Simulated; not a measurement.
# Charge state −1 of V_Ga-H in Ga2O3 (R-3c), part 2 of 2

How does the lattice of Ga2O3 (R-3c) respond to V_Ga-H at charge −1, and which states lie at the filling edge? The model is a cell of 80 host atoms with 1 Ga taken out and 1 H put in.

Plane-wave PAW DFT, PBEsol; relaxation and single points of a defect supercell at fixed charge in a uniform background.

So far. Step 2 (Relaxing the atoms, PBEsol): Neighbours of the added atoms: H80: O35 0.99, O57 2.27, O66 2.40 Å.

### 3. Single point on the relaxed structure

Level of this step: plane-wave PAW DFT, PBEsol; single point of a charged defect supercell on the structure relaxed with PBEsol; PAW set soft_1.

The relaxed structure is kept and the sampling changed to a 2×2×2 shifted mesh. This run also reports how far each state near the gap is spread, and the spin density at the nuclei.

The sampling is now a 2×2×2 shifted mesh.

Input file qm1_M1.point/input.yaml:

```yaml
crystal:
  checkpoint: "../qm1_M1.relax.run"
  host: checkpoint
total_charge: -1
basis:
  ecutwfc: 420
  xc_grid: 2
hamiltonian:
  xc: pbesol
  pseudopotentials: { kind: paw, paw: { folder: soft_1 }, xc_functional: pbe }
kpoints:
  mp_grid: { grid: [2, 2, 2], shift: [0.5, 0.5, 0.5] }
magnetization:
  spin_polarized: true
  initial_magnetization: 1
  spin_locking: { lock_magnetization: hard }
scf:
  occupations: { method: fermi_dirac, width: 0.01 }
  max_iter: 80
output:
  forces: true
  eigenvalues: true
  charged_corrections:
    epsilon: [4.48, 4.48, 4.34]
    static_epsilon: [13.08, 13.08, 18.82]
    defect_position: [0.572138, 0.572138, 0.572138]
  eigenstates: { localisation: true }
  populations: true
  efg: {}
checkpoint:
  read: "../qm1_M1.relax.run"
  write: "../qm1_M1.point.run"
  compress: false
  write_wavefunctions: false
  write_every: 100000
```

Command:

```console
> dft run input.yaml --threads 4 --pin off --max-ram 15073MiB --backend cpu --events-out ev --progress --plain --runs-dir out
```

Numbers of over 12 decimals in the logs are rounded to 6 here.

What it wrote:

```text
[...]
crystal.checkpoint: the structure is that of <dir>, a `relax` run, at its step 8: its result, under pbesol at a charge of -1 e; 80 atoms read, 0 with a starting moment; crystal.structure_sha256 for this input is
[...]
Crystal: 80 atoms, lattice volume = 776.784 Å³
Basis set: ecut = 420 eV, 15215 PW (Γ), exchange–correlation on 144×144×144 points (8 copies of the dense FFT grid, shifted against one another)
Bands: 427, of which v1, the nominal top of the filled ones, is band 347 counted from 1 (346 counted from 0)
Symmetry: 1 space group operations
[...]
k-points: 4 of 8 (time reversal used)
[...]
Stability of the state it starts from, as read at its close in the collinear treatment: not read negative (Ritz values of 1 − χ₀K, real part plus size of imaginary part, from 0.90 to 0.97, by its mixing steps under no symmetry); [...]
Starting moments: Σ|m| = 1 μB on 80 of 80 sites; this step starts from the density that it was given
[...]
iter 1 solved again at ethr=1.85e-5 eV; its pass at ethr=3.10e-3 eV (dr2=1.28e-1 eV) is discarded
SCF iter   1: F=—  HF=-142991.516049 eV  |F-HF|=—  |Δ(HF+E_count)|=         —  Δρ=3.39e-3 (↑4.89e-4 ↓3.39e-3)  dr2=1.27e-1  dr2_m=2.04e-2  M=1.000 μB ∫|m|=1.114 μB  β_m=0.30  ethr=1.85e-5  ⟨swp⟩=7.1  Hψ=17909  notcnv=0  defer=3
[...]
spin=Collinear: Kerker preconditioning applied to the charge; magnetization (m = ρ↑ − ρ↓) channel mixes plain (no charge-response kernel on spin).
SCF iter   2: F=—  HF=-142991.513811 eV  |F-HF|=—  |Δ(HF+E_count)|=   2.24e-3  Δρ=2.36e-3 (↑6.01e-4 ↓2.36e-3)  dr2=5.73e-2  dr2_m=7.70e-3  M=1.000 μB ∫|m|=1.113 μB  β_m=0.25  ethr=1.83e-5  ⟨swp⟩=2.0  Hψ=4092  notcnv=0
[...]
SCF iter  16: F=-142991.510015 eV  HF=-142991.510015 eV  |F-HF|=4.66e-10  |Δ(HF+E_count)|=  7.28e-10  Δρ=2.02e-7 (↑1.18e-7 ↓2.02e-7)  dr2=6.94e-10  dr2_m=4.51e-11  M=1.000 μB ∫|m|=1.109 μB  ethr=1.00e-12  ⟨swp⟩=2.0  Hψ=6220  notcnv=0
SCF 1 converged in 16 iterations: F = -142991.510015 eV  dr2 = 6.94e-10
[...]
SCF converged after 16 iterations
[...]
Magnetization: 1.0000 μB (347.0000 up, 346.0000 down)
Absolute magnetization: 1.1082 μB (∫|ρ↑−ρ↓|, with the PAW one-centre terms)
[...]
Per-site moments (μB) at R_I (Å): [(2.191127717357054e-6, 0.795120), (3.738971974923404e-5, 0.793309), (3.102221249843819e-6, 0.794094), [... 77 left out ...]
Free energy (F): -142991.510015 eV
[...]
Internal energy: -142991.505248 eV  (E = F + TS)
E sigma→0 (E₀):  -142991.507632 eV
Entropy (-TS):   -0.004766 eV (-0.060 meV/atom)
Fermi energy:    8.855683 (↑ 10.289123, ↓ 8.855683) eV
[...]
--- Forces (eV/Å), atoms counted from 1 ---
  atom   1  Ga    -0.01159943     0.00453841     0.01051002
  atom   2  Ga    -0.00440424     0.00349987     0.00892373
  [... 8 atoms left out ...]
  atom  11  Ga     0.04311600    -0.02074324    -0.08342938
  [... 23 atoms left out ...]
  atom  35  O     -0.05955370     0.03270871    -0.00840932
  [... 3 atoms left out ...]
  atom  39  O      0.02937472     0.03035602    -0.00928580
  [... 1 atom left out ...]
  atom  41  Ga     0.00088821     0.06213723    -0.06907714
  [... 15 atoms left out ...]
  atom  57  O     -0.04027125     0.02439351     0.00374030
  [... 2 atoms left out ...]
  atom  60  O     -0.02103941     0.01789225    -0.00996377
  [... 5 atoms left out ...]
  atom  66  O      0.00363747    -0.02881286     0.02229501
  [... 1 atom left out ...]
  atom  68  O     -0.00149224    -0.02717752    -0.00249945
  [... 4 atoms left out ...]
  atom  73  Ga    -0.02592684     0.00993243     0.01470483
  [... 6 atoms left out ...]
  atom  80  H      0.06912600     0.00722506     0.00174902
  max |Σ_I F_I| component: 5.23e-6 eV/Å
--- PAW observables at the nuclei: V_zz in 10²¹ V/m², potentials from the cell's mean, atoms counted from 1 ---
  [... 20 lines on atoms farther from the defect left out ...]
  atom  11  Ga V_zz =    +2.708063   η = 0.9518   by run symmetry: allowed
            electrostatic potential = -4134.427963 V   contact ρ = 191120.529031 e/Å³   contact ρ_s (e/Å³): all electrons -0.222064, valence -0.218421
  [... 46 lines on atoms farther from the defect left out ...]
  atom  35  O  V_zz =    +8.880971   η = 0.7878   by run symmetry: allowed
[...]
atom  39  O  V_zz =    -7.135901   η = 0.5726   by run symmetry: allowed
[...]
atom  41  Ga V_zz =    -2.550968   η = 0.8142   by run symmetry: allowed
[...]
atom  57  O  V_zz =    -4.375898   η = 0.4771   by run symmetry: allowed
[...]
atom  60  O  V_zz =    -6.681251   η = 0.5995   by run symmetry: allowed
[...]
atom  66  O  V_zz =    -3.623128   η = 0.8174   by run symmetry: allowed
[...]
atom  68  O  V_zz =    -6.431053   η = 0.7006   by run symmetry: allowed
[...]
atom  73  Ga V_zz =    +1.009403   η = 0.6461   by run symmetry: allowed
[...]
atom  80  H  V_zz =    +3.518633   η = 0.0461   by run symmetry: allowed
[...]
F Makov-Payne    = n/a  (the rows are of the electrons' constant alone; dft place-levels tells what screens the charge)
[...]
--- Band table (eV; the first three rows and the last of 8) ---
[...]
[... further k-points left out ...]
--- Löwdin populations: 80 sites ---
  site symbol       q [e]    m [muB]
     0     Ga     11.9900    -0.0009
     1     Ga     11.9888    -0.0005
  [... 8 atoms left out ...]
    10     Ga     11.9847    -0.0063
  [... 23 atoms left out ...]
    34      O      6.5934     0.0006
  [... 3 atoms left out ...]
    38      O      6.6481     0.0767
  [... 1 atom left out ...]
    40     Ga     11.9817    -0.0069
  [... 15 atoms left out ...]
    56      O      6.6099     0.2157
  [... 2 atoms left out ...]
    59      O      6.6337     0.0974
  [... 5 atoms left out ...]
    65      O      6.6059     0.2202
  [... 1 atom left out ...]
    67      O      6.6377     0.1004
  [... 4 atoms left out ...]
    72     Ga     11.9864    -0.0049
  [... 6 atoms left out ...]
    79      H      0.5901    -0.0016
  spilling = 0.002575 (of n_electrons = 693.000000)
```

It took 6.6 min on 4 threads of Arm Neoverse V1, shared host; peak memory 6.3 GiB.

The column dr2 measures how far the density is from self-consistency, as an energy; F and HF (Harris–Foulkes) agree once it is small.

Under PBEsol at a 2×2×2 shifted mesh the largest force component on this structure is 0.08 eV/Å.

States next to the filling edge at the first k-point, on the run's own zero (eigenstates.tsv). The participation number counts the atoms that a state is spread over, of 80; bands count from 0.

```
spin  band  energy (eV)  occupation  participation  largest share on  share
down   340        8.473        1.00           30.4               O74   0.11
down   341        8.518        1.00           33.0               O75   0.06
down   342        8.577        1.00           16.0               O57   0.18
down   343        8.729        1.00           11.5               O68   0.20
down   344        8.764        1.00            9.1               O39   0.23
down   345        8.813        0.99            5.2               O60   0.41
down   346        8.946        0.00            7.9               O66   0.24
down   347       11.890        0.00           78.9               Ga3   0.02
down   348       13.692        0.00           78.6               Ga2   0.02
down   349       14.756        0.00           53.5              Ga21   0.05
down   350       14.783        0.00           59.0              Ga14   0.05
  up   341        8.466        1.00           33.9               O57   0.07
  up   342        8.482        1.00           32.1               O76   0.08
  up   343        8.530        1.00           13.6               O66   0.18
  up   344        8.589        1.00           16.7               O68   0.19
  up   345        8.642        1.00           10.1               O60   0.23
  up   346        8.694        1.00           10.3               O39   0.23
  up   347       11.876        0.00           78.8               Ga3   0.02
  up   348       13.678        0.00           78.7               Ga2   0.02
  up   349       14.748        0.00           53.2              Ga21   0.05
  up   350       14.773        0.00           58.8              Ga14   0.05
  up   351       14.788        0.00           53.2               Ga3   0.05
```

Löwdin populations of the atoms near the centre, and their excess over far atoms of the same element, which can also hold differences between inequivalent host sites (the log counts sites from 0):

```
atom  distance from the centre (Å)  electrons  excess
 H80                          1.06      0.590       -
 O35                          1.95      6.593  -0.056
 O57                          2.03      6.610  -0.040
 O66                          2.04      6.606  -0.044
 O68                          2.20      6.638  -0.012
 O39                          2.20      6.648  -0.001
 O60                          2.21      6.634  -0.016
Ga73                          2.66     11.986  -0.002
```

The largest moments in the atoms' spheres: O66 0.18, O57 0.18, O68 0.08, O60 0.08, O39 0.06, O5 0.06 μB.

Contact couplings A = (2/3) μ0 ge μB gN μN ρs / (2S h), for each element's most abundant magnetic isotope:

| atom | isotope | distance from the centre (Å) | contact spin density (e/Å³) | A (MHz) |
| --- | --- | --- | --- | --- |
| Ga12 | 69Ga | 3.66 | -0.243 | -38.7 |
| Ga41 | 69Ga | 2.80 | -0.242 | -38.5 |
| Ga11 | 69Ga | 2.82 | -0.222 | -35.4 |
| Ga42 | 69Ga | 3.65 | -0.219 | -34.9 |
| Ga64 | 69Ga | 3.31 | -0.213 | -34.0 |
| Ga4 | 69Ga | 6.00 | -0.202 | -32.3 |
| Ga54 | 69Ga | 3.28 | -0.197 | -31.4 |
| Ga73 | 69Ga | 2.66 | -0.163 | -26.0 |
| Ga52 | 69Ga | 3.68 | -0.120 | -19.1 |
| Ga62 | 69Ga | 3.69 | -0.108 | -17.2 |

From the caveats of place-levels on the PBEsol run of this state at a 2×2×2 shifted mesh, each cut to its opening words:

- charge −1 (1 μB): it parts from the run at its places by a charge that spreads by about 3 Å along one vector (1.4 Å or more is wide), by its potential at epsilon [4.48, 4.48, [...]

### 4. Outcome

```json
{"charge": "−1", "total moment": "1.00 μB, locked in the input", "energy gained in the first finished relaxation of this state as set up": "2.38 eV, from the start as set up", "largest displacement from the places given at the start": "0.34 Å", "atoms nearest to the centre": "H 1.06, O 1.95, O 2.03, O 2.04, O 2.20, O 2.20, O 2.21 Å", "correction by place-levels, image charge and alignment (PBEsol)": "0.48 eV", "states at the filling edge": "filled in part", "largest moment in an atom's sphere": "0.18 μB on O66; 1 other comes within a tenth of that"}
```

At charge −1 the cell relaxes by 2.38 eV from its start (a figure that depends in part on that start) in its first finished relaxation; after the last one (PBEsol) atoms stand up to 0.34 Å from the places given at the start. place-levels (PBEsol) holds charge −1 at 1 μB, and puts (0/−1) at 0.32 eV and (−1/−2) at 0.72 eV above the valence top, with a gap of 2.70 eV. The energy fell by 2.379 eV from the randomly displaced start; against the sites as typed, H80 ends farthest off, by 0.34 Å, once the mean shift is taken out. Against a neutral run at the same places, place-levels reads the difference in charge as wide (2.97 Å where it is widest against the cell, wide from 1.43 Å); the carrier so read can be that of either run. Under PBEsol at a 2×2×2 shifted mesh, some levels at the filling edge are filled in part, under a smearing of 0.01 eV. Limits: PBEsol makes the gap too small and tends to spread out bound carriers.

[Logs are printed without paths, hosts, clocks, repeated set-up lines and the standing remarks that a program may print on its own settings, such as how far it seeks lower states.]

[Hosts, paths, dates, database ids (printed as entryN), source tags and the programs' standing remarks are cut or masked in the printed files.]

[A defect's name tells the site on which it was built; relaxed atoms can leave that site.]

[For some hosts the program warned that the k-mesh of the response run may be too coarse for force constants and the static dielectric constant; such warnings are not shown here.]
